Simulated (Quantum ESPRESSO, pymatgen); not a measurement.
**LaSb: a ladder of relaxations against experiment**

The experiment: a structure determination of LaSb (Journal of the Less-Common Metals 166 221 1990; from the Crystallography Open Database) gives coordinates of symmetry Fm-3m and, in the standard setting, a = 6.4900 Å; the temperature isn't stated. Of 2 other database entries left by a screen for date, conditions and known doubts (one for each paper, copies merged, outliers from papers on other subjects dropped), 2 agree within 0.3 % on the edges; their volumes differ by -0.7 to +0.5 %. The edges are given to two decimals, so volume errors under about 0.2 % aren't resolved. The calculations give a static lattice, without the thermal and zero-point expansion that the measured cell holds, so a cell somewhat smaller than measured can be the better one. How near does each level of theory come, and at what cost?

Main program and level: Quantum ESPRESSO 7.5; plane-wave DFT, scalar-relativistic, without spin-orbit coupling; levels PBEsol, LDA, vdW-DF-cx, rVV10, rev-vdW-DF2 and PBEsol-D3(BJ), program as each step says.

**1. The starting structure**

The structure is cubic, space group Fm-3m (No. 225). Conventional cell: a = 6.490 Å, b = 6.490 Å, c = 6.490 Å, α = 90.00°, β = 90.00°, γ = 90.00°. La has 6 Sb at 3.25 Å nearest. Nearest to Sb lie 6 La at 3.25 Å. Farther neighbours are not listed.

**2. PBEsol, the base run (Quantum ESPRESSO, GBRV 1.5 ultrasoft)**

The work starts with PBEsol at the base settings of this series. The cutoff is 544 eV.

Input file pw.in:

```
&control
  calculation = 'vc-relax'
  pseudo_dir = './'
  outdir = './tmp'
  disk_io = 'none'
  tstress = .true.
  tprnfor = .true.
  forc_conv_thr = 3.89e-04
  etot_conv_thr = 1.0e-4
  nstep = 60
/
&system
  ibrav = 0
  nat = 2
  ntyp = 2
  ecutwfc = 40
  ecutrho = 240
  occupations = 'smearing'
  smearing = 'fd'
  degauss = 0.00367
/
&electrons
  conv_thr = 1.0e-08
  mixing_beta = 0.4
  electron_maxstep = 120
/
&ions
/
&cell
  press_conv_thr = 0.15
/
ATOMIC_SPECIES
  La 138.905 la_pbesol_v1.uspp.F.UPF
  Sb 121.760 sb_pbesol_v1.4.uspp.F.UPF
CELL_PARAMETERS angstrom
  0.00000000 3.24500000 3.24500000
  3.24500000 0.00000000 3.24500000
  3.24500000 3.24500000 0.00000000
ATOMIC_POSITIONS crystal
  La 0.00000000 0.00000000 0.00000000
  Sb 0.50000000 0.50000000 0.50000000
K_POINTS automatic
  9 9 9 0 0 0
```

Run with:

```console
$ OMP_NUM_THREADS=1 mpirun -n 4 pw.x -nk 4 -in pw.in > pw.x.log
```

Output:

```text
Program PWSCF v.7.5 starts

     This program is part of the open-source Quantum ESPRESSO suite
     for quantum simulation of materials; please cite
         "P. Giannozzi et al., J. Phys.:Condens. Matter 21 395502 (2009);
         "P. Giannozzi et al., J. Phys.:Condens. Matter 29 465901 (2017);
         "P. Giannozzi et al., J. Chem. Phys. 152 154105 (2020);
          URL
     in publications or presentations arising from this work. More details at

     Parallel version (MPI & OpenMP), running on       4 processor cores
     Number of MPI processes:                 4
     Threads/MPI process:                     1

     MPI processes distributed on     1 nodes
     15563 MiB available memory on the printing compute node when the environment starts

     Current dimensions of program PWSCF are:
     Max number of different atomic species (ntypx) = 10
     Max number of k-points (npk) =  40000
     Max angular momentum in pseudopotentials (lmaxx) =  4
     Message from routine setup:
     using ibrav=0 with symmetry is DISCOURAGED, use correct ibrav instead

     K-points division:     npool     =       4
     Subspace diagonalization in iterative solution of the eigenvalue problem:
     a serial algorithm will be used

     G-vector sticks info
     --------------------
     sticks:   dense  smooth     PW     G-vecs:    dense   smooth      PW
     Sum        1237     835    253                28811    15665    2685

     Using Slab Decomposition

     bravais-lattice index     =            0
     lattice parameter (alat)  =       8.6722  a.u.
     unit-cell volume          =     461.1802 (a.u.)^3
     number of atoms/cell      =            2
     number of atomic types    =            2
     number of electrons       =        26.00
     number of Kohn-Sham states=           17
     kinetic-energy cutoff     =      40.0000  Ry
     charge density cutoff     =     240.0000  Ry
     scf convergence threshold =      1.0E-08
     mixing beta               =       0.4000
     number of iterations used =            8  plain     mixing
     energy convergence thresh.=      1.0E-04
     force convergence thresh. =      3.9E-04
     press convergence thresh. =      1.5E-01
     Exchange-correlation= SLA  PW   PSX  PSC
                           (   1   4  10   8   0   0   0)
     nstep                     =           60

     celldm(1)=   8.672186  celldm(2)=   0.000000  celldm(3)=   0.000000
     celldm(4)=   0.000000  celldm(5)=   0.000000  celldm(6)=   0.000000

     crystal axes: (cart. coord. in units of alat)
               a(1) = (   0.000000   0.707107   0.707107 )
               a(2) = (   0.707107   0.000000   0.707107 )
               a(3) = (   0.707107   0.707107   0.000000 )

     reciprocal axes: (cart. coord. in units 2 pi/alat)
               b(1) = ( -0.707107  0.707107  0.707107 )
               b(2) = (  0.707107 -0.707107  0.707107 )
               b(3) = (  0.707107  0.707107 -0.707107 )

     PseudoPot. # 1 for La read from file:
     ./la_pbesol_v1.uspp.F.UPF
     Pseudo is Ultrasoft + core correction, Zval = 11.0
     Generated by new atomic code, or converted to UPF format
     Using radial grid of  995 points,  8 beta functions with:
                l(1) =   0
                l(2) =   0
                l(3) =   1
                l(4) =   1
                l(5) =   2
                l(6) =   2
                l(7) =   3
                l(8) =   3
     Q(r) pseudized with  8 coefficients,  rinner =    1.700   1.700   1.700
                                                       1.700   1.700   1.700
                                                       1.700

     PseudoPot. # 2 for Sb read from file:
     ./sb_pbesol_v1.4.uspp.F.UPF
     Pseudo is Ultrasoft + core correction, Zval = 15.0
     Generated by new atomic code, or converted to UPF format
     Using radial grid of  891 points,  6 beta functions with:
                l(1) =   0
                l(2) =   0
[...]
Q(r) pseudized with  8 coefficients,  rinner =    1.350   1.350   1.350
                                                       1.350   1.350

     atomic species   valence    mass     pseudopotential
     La               11.00   138.90500     La( 1.00)
     Sb               15.00   121.76000     Sb( 1.00)

     48 Sym. Ops., with inversion, found

   Cartesian axes

     site n.     atom                  positions (alat units)
         1        La     tau(   1) = (   0.0000000   0.0000000   0.0000000  )
         2        Sb     tau(   2) = (   0.7071068   0.7071068   0.7071068  )

     number of k points=    35  Fermi-Dirac smearing, width (Ry)=  0.0037
     [... k-point list left out ...]

     Dense  grid:    28811 G-vectors     FFT dimensions: (  45,  45,  45)

     Smooth grid:    15665 G-vectors     FFT dimensions: (  36,  36,  36)

     Estimated max dynamical RAM per process >     101.70 MB

     Estimated total dynamical RAM >     385.68 MB

     Check: negative core charge=   -0.000004

     Initial potential from superposition of free atoms

     starting charge      24.9706, renormalised to      26.0000

     negative rho (up, down):  8.004E-02 0.000E+00
     Starting wfcs are   29 randomized atomic wfcs

     total cpu time spent up to now is        1.2 secs
[...]
crystal axes: (cart. coord. in units of alat)
               a(1) = (   0.000000   0.703022   0.703022 )
               a(2) = (   0.703022  -0.000000   0.703022 )
               a(3) = (   0.703022   0.703022  -0.000000 )

     reciprocal axes: (cart. coord. in units 2 pi/alat)
               b(1) = ( -0.711216  0.711216  0.711216 )
               b(2) = (  0.711216 -0.711216  0.711216 )
               b(3) = (  0.711216  0.711216 -0.711216 )

     PseudoPot. # 1 for La read from file:
     ./la_pbesol_v1.uspp.F.UPF
     Pseudo is Ultrasoft + core correction, Zval = 11.0
     Generated by new atomic code, or converted to UPF format
     Using radial grid of  995 points,  8 beta functions with:
[...]
Q(r) pseudized with  8 coefficients,  rinner =    1.700   1.700   1.700
                                                       1.700   1.700   1.700
                                                       1.700

     PseudoPot. # 2 for Sb read from file:
     ./sb_pbesol_v1.4.uspp.F.UPF
     Pseudo is Ultrasoft + core correction, Zval = 15.0
     Generated by new atomic code, or converted to UPF format
     Using radial grid of  891 points,  6 beta functions with:
[...]
l(2) =   0
                l(3) =   1
                l(4) =   1
                l(5) =   2
                l(6) =   2
     Q(r) pseudized with  8 coefficients,  rinner =    1.350   1.350   1.350
                                                       1.350   1.350

     atomic species   valence    mass     pseudopotential
     La               11.00   138.90500     La( 1.00)
     Sb               15.00   121.76000     Sb( 1.00)

     48 Sym. Ops., with inversion, found

   Cartesian axes

     site n.     atom                  positions (alat units)
         1        La     tau(   1) = (  -0.0000000   0.0000000   0.0000000  )
         2        Sb     tau(   2) = (   0.7030217   0.7030217   0.7030217  )

     number of k points=    35  Fermi-Dirac smearing, width (Ry)=  0.0037
     [... k-point list left out ...]

     Dense  grid:    28475 G-vectors     FFT dimensions: (  45,  45,  45)

     Smooth grid:    15473 G-vectors     FFT dimensions: (  36,  36,  36)

     Estimated max dynamical RAM per process >     101.12 MB

     Estimated total dynamical RAM >     383.64 MB

     Check: negative core charge=   -0.000004

     Initial potential from superposition of free atoms

     starting charge      24.9706, renormalised to      26.0000

[...]
Starting wfcs are   29 randomized atomic wfcs

[...]
per-process dynamical memory:    64.3 Mb

     Self-consistent Calculation

[...]
c_bands:  1 eigenvalues not converged
     c_bands:  1 eigenvalues not converged
     c_bands:  1 eigenvalues not converged
     c_bands:  2 eigenvalues not converged
[...]
total energy              =    -286.97500281 Ry
[...]
iteration # 10     ecut=    40.00 Ry     beta= 0.40
     Davidson diagonalization with overlap
     ethr =  9.21E-09,  avg # of iterations =  3.7

[...]
total cpu time spent up to now is       37.6 secs

     total energy              =    -286.97500340 Ry
     estimated scf accuracy    <       0.00000002 Ry

     iteration # 11     ecut=    40.00 Ry     beta= 0.40
     Davidson diagonalization with overlap
     ethr =  6.07E-11,  avg # of iterations =  5.4

[...]
total cpu time spent up to now is       38.4 secs

     total energy              =    -286.97500342 Ry
     estimated scf accuracy    <       0.00000002 Ry

     iteration # 12     ecut=    40.00 Ry     beta= 0.40
     Davidson diagonalization with overlap
     ethr =  6.07E-11,  avg # of iterations =  3.3

     negative rho (up, down):  5.717E-02 0.000E+00

     total cpu time spent up to now is       39.0 secs

     total energy              =    -286.97500342 Ry
     estimated scf accuracy    <          2.7E-09 Ry

     iteration # 13     ecut=    40.00 Ry     beta= 0.40
     Davidson diagonalization with overlap
     ethr =  1.04E-11,  avg # of iterations =  3.9

     negative rho (up, down):  5.717E-02 0.000E+00

     total cpu time spent up to now is       39.6 secs

     total energy              =    -286.97500342 Ry
     estimated scf accuracy    <          2.3E-10 Ry

     iteration # 14     ecut=    40.00 Ry     beta= 0.40
     Davidson diagonalization with overlap
     ethr =  8.87E-13,  avg # of iterations =  4.0

     negative rho (up, down):  5.717E-02 0.000E+00

     total cpu time spent up to now is       40.3 secs

     End of self-consistent calculation
     [... eigenvalues left out ...]
     the Fermi energy is     9.9010 ev

!    total energy              =    -286.97500342 Ry
     estimated scf accuracy    <          9.1E-12 Ry
     smearing contrib. (-TS)   =      -0.00017119 Ry
     internal energy E=F+TS    =    -286.97483224 Ry

     The total energy is F=E-TS. E is the sum of the following terms:
     one-electron contribution =     -96.24748788 Ry
     hartree contribution      =      61.36330832 Ry
     xc contribution           =     -92.49915564 Ry
     ewald contribution        =    -159.59149705 Ry

     convergence has been achieved in  14 iterations

     negative rho (up, down):  5.717E-02 0.000E+00

     Forces acting on atoms (cartesian axes, Ry/au):

     atom    1 type  1   force =     0.00000000    0.00000000    0.00000000
     atom    2 type  2   force =     0.00000000    0.00000000    0.00000000

     Total force =     0.000000     Total SCF correction =     0.000000

     Computing stress (Cartesian axis) and pressure

     negative rho (up, down):  5.717E-02 0.000E+00
          total   stress  (Ry/bohr**3)                   (kbar)     P=        0.05
   0.00000036  -0.00000000  -0.00000000            0.05       -0.00       -0.00
  -0.00000000   0.00000036  -0.00000000           -0.00        0.05       -0.00
  -0.00000000  -0.00000000   0.00000036           -0.00       -0.00        0.05

     Message from routine punch:
     Nothing written, as per user request (disk_io='none')

     [... timings left out ...]
=------------------------------------------------------------------------------=
   JOB DONE.
=------------------------------------------------------------------------------=
```

The job ended after 42 s (4 MPI ranks of Arm Neoverse V2, shared host; peak memory 0.61 GiB).

Relaxation path:

| step | energy less that of the first step (eV) | largest force (eV/Å) | volume (Å³) |
| --- | --- | --- | --- |
| 1 | 0.0000 | 0.0000 | 68.34 |
| 2 | -0.0017 | 0.0000 | 68.01 |
| 3 | -0.0032 | 0.0000 | 67.52 |
| 4 | -0.0036 | 0.0000 | 67.16 |
| 5 | -0.0035 | 0.0000 | 67.16 |

```
conventional cell, symmetrised  before  after  change
                         a (Å)   6.490  6.453  -0.6 %
                         b (Å)   6.490  6.453  -0.6 %
                         c (Å)   6.490  6.453  -0.6 %
              volume (Å³/atom)   34.17  33.58  -1.7 %
```

The relaxed structure:

```
CELL_PARAMETERS angstrom
0.00000 3.22625 3.22625
3.22625 0.00000 3.22625
3.22625 3.22625 0.00000
ATOMIC_POSITIONS crystal
La 0.00000 0.00000 0.00000
Sb 0.50000 0.50000 0.50000
```

Quantum ESPRESSO ends a cell relaxation with one calculation on a basis chosen anew, whose energy isn't comparable with those of the walk. The program keeps the symmetry of the start, so no distortion to lower symmetry was tested.

Conventional cell: a = 6.4525 Å (-0.58 %); volume 33.581 Å³ an atom.

PBEsol: volume error -1.7 %.

**3. LDA**

LDA binds too strongly as a rule, so it should give a small cell.

pw.in: that of step 2 with these lines changed.

```diff
@@ -32,4 +32,4 @@
 ATOMIC_SPECIES
-  La 138.905 la_pbesol_v1.uspp.F.UPF
-  Sb 121.760 sb_pbesol_v1.4.uspp.F.UPF
+  La 138.905 la_lda_v1.uspp.F.UPF
+  Sb 121.760 sb_lda_v1.4.uspp.F.UPF
 CELL_PARAMETERS angstrom
```

Output:

```text
[banner, memory and clock lines left out]
Program PWSCF v.7.5 starts

          URL

     Message from routine setup:
     using ibrav=0 with symmetry is DISCOURAGED, use correct ibrav instead

     G-vector sticks info

     bravais-lattice index     =            0
     lattice parameter (alat)  =       8.6722  a.u.
     unit-cell volume          =     461.1802 (a.u.)^3
     number of atoms/cell      =            2
[...]
Computing stress (Cartesian axis) and pressure

     negative rho (up, down):  6.311E-02 0.000E+00
          total   stress  (Ry/bohr**3)                   (kbar)     P=        0.23
[...]
0.00000000   0.00000156   0.00000000            0.00        0.23        0.00
  -0.00000000   0.00000000   0.00000156           -0.00        0.00        0.23

     Message from routine punch:
     Nothing written, as per user request (disk_io='none')

     [... timings left out ...]
[key lines of the parts left out:]
!    total energy              =    -286.96739999 Ry
the Fermi energy is    10.0597 ev
convergence has been achieved in  17 iterations
```

Run time: 45 s. Hardware: 4 MPI ranks; peak memory 0.61 GiB; 3 min of CPU time.

Conventional cell: a = 6.4005 Å (-1.38 %); volume 32.775 Å³ an atom.

LDA: volume error -4.1 %, against -1.7 % for PBEsol; the edges move by 0.81 % at most.

**4. vdW-DF-cx**

vdW-DF-cx is a nonlocal functional that holds dispersion in the density itself; it runs on the PBE potentials.

pw.in: that of step 3 with these lines changed.

```diff
@@ -20,2 +20,3 @@
   degauss = 0.00367
+  input_dft = 'vdw-df-cx'
 /
@@ -32,4 +33,4 @@
 ATOMIC_SPECIES
-  La 138.905 la_lda_v1.uspp.F.UPF
-  Sb 121.760 sb_lda_v1.4.uspp.F.UPF
+  La 138.905 la_pbe_v1.uspp.F.UPF
+  Sb 121.760 sb_pbe_v1.4.uspp.F.UPF
 CELL_PARAMETERS angstrom
```

Output:

```text
[banner, memory and clock lines left out]
Program PWSCF v.7.5 starts

          URL

     IMPORTANT: XC functional enforced from input :
     Exchange-correlation= VDW-DF-CX
                           (   1   4  27   0   1   0   0)
     Any further DFT definition will be discarded
     Please, verify this is what you really want

     Message from routine setup:
     using ibrav=0 with symmetry is DISCOURAGED, use correct ibrav instead

[...]
0.00000000   0.00000000   0.00000057            0.00        0.00        0.08

     Message from routine punch:
     Nothing written, as per user request (disk_io='none')

     [... timings left out ...]
Note: The following floating-point exceptions are signalling: IEEE_UNDERFLOW_FLAG
Note: The following floating-point exceptions are signalling: IEEE_UNDERFLOW_FLAG
Note: The following floating-point exceptions are signalling: IEEE_UNDERFLOW_FLAG
Note: The following floating-point exceptions are signalling: IEEE_UNDERFLOW_FLAG
[key lines of the parts left out:]
!    total energy              =    -287.17484038 Ry
the Fermi energy is     9.8922 ev
convergence has been achieved in  12 iterations
```

Wall time 63 s (4 MPI ranks); peak memory 0.63 GiB.

Conventional cell: a = 6.4634 Å (-0.41 %); volume 33.751 Å³ an atom.

vdW-DF-cx: volume error -1.2 %, against -1.7 % for PBEsol; the edges move by 0.17 % at most.

**5. PBEsol, fixed cell**

Holding the measured cell shows how hard the functional pushes on it.

pw.in: that of step 4 with these lines changed.

```diff
@@ -1,3 +1,3 @@
 &control
-  calculation = 'vc-relax'
+  calculation = 'relax'
   pseudo_dir = './'
@@ -20,3 +20,2 @@
   degauss = 0.00367
-  input_dft = 'vdw-df-cx'
 /
@@ -29,8 +28,5 @@
 /
-&cell
-  press_conv_thr = 0.15
-/
 ATOMIC_SPECIES
-  La 138.905 la_pbe_v1.uspp.F.UPF
-  Sb 121.760 sb_pbe_v1.4.uspp.F.UPF
+  La 138.905 la_pbesol_v1.uspp.F.UPF
+  Sb 121.760 sb_pbesol_v1.4.uspp.F.UPF
 CELL_PARAMETERS angstrom
```

Output:

```text
[banner, memory and clock lines left out]
Program PWSCF v.7.5 starts

          URL

     Message from routine setup:
     using ibrav=0 with symmetry is DISCOURAGED, use correct ibrav instead

     G-vector sticks info

     bravais-lattice index     =            0
     lattice parameter (alat)  =       8.6722  a.u.
     unit-cell volume          =     461.1802 (a.u.)^3
     number of atoms/cell      =            2
[...]
bfgs converged in   1 scf cycles and   0 bfgs steps
     (criteria: energy <  1.0E-04 Ry, force <  3.9E-04 Ry/Bohr)

     End of BFGS Geometry Optimization

     Final energy             =    -286.9747462308 Ry
Begin final coordinates

ATOMIC_POSITIONS (crystal)
La               0.0000000000        0.0000000000        0.0000000000
Sb               0.5000000000        0.5000000000        0.5000000000
End final coordinates

     Message from routine punch:
     Nothing written, as per user request (disk_io='none')

     [... timings left out ...]
[key lines of the parts left out:]
!    total energy              =    -286.97474623 Ry
the Fermi energy is     9.6873 ev
convergence has been achieved in  12 iterations
```

Wall time 10 s (4 MPI ranks); peak memory 0.54 GiB; 41 s of CPU time.

Fixed cell: the pressure is -0.9 GPa, so this level wants a smaller cell.

(Continued in part 2 of 2.)

[Logs are printed without paths, hosts, clocks, repeated set-up lines and the standing remarks that a program may print on its own settings, such as how far it seeks lower states.]

[Hosts, paths, dates, database ids (printed as entryN), source tags and the programs' standing remarks are cut or masked in the printed files.]

[Quantum ESPRESSO's closing line is left out.]
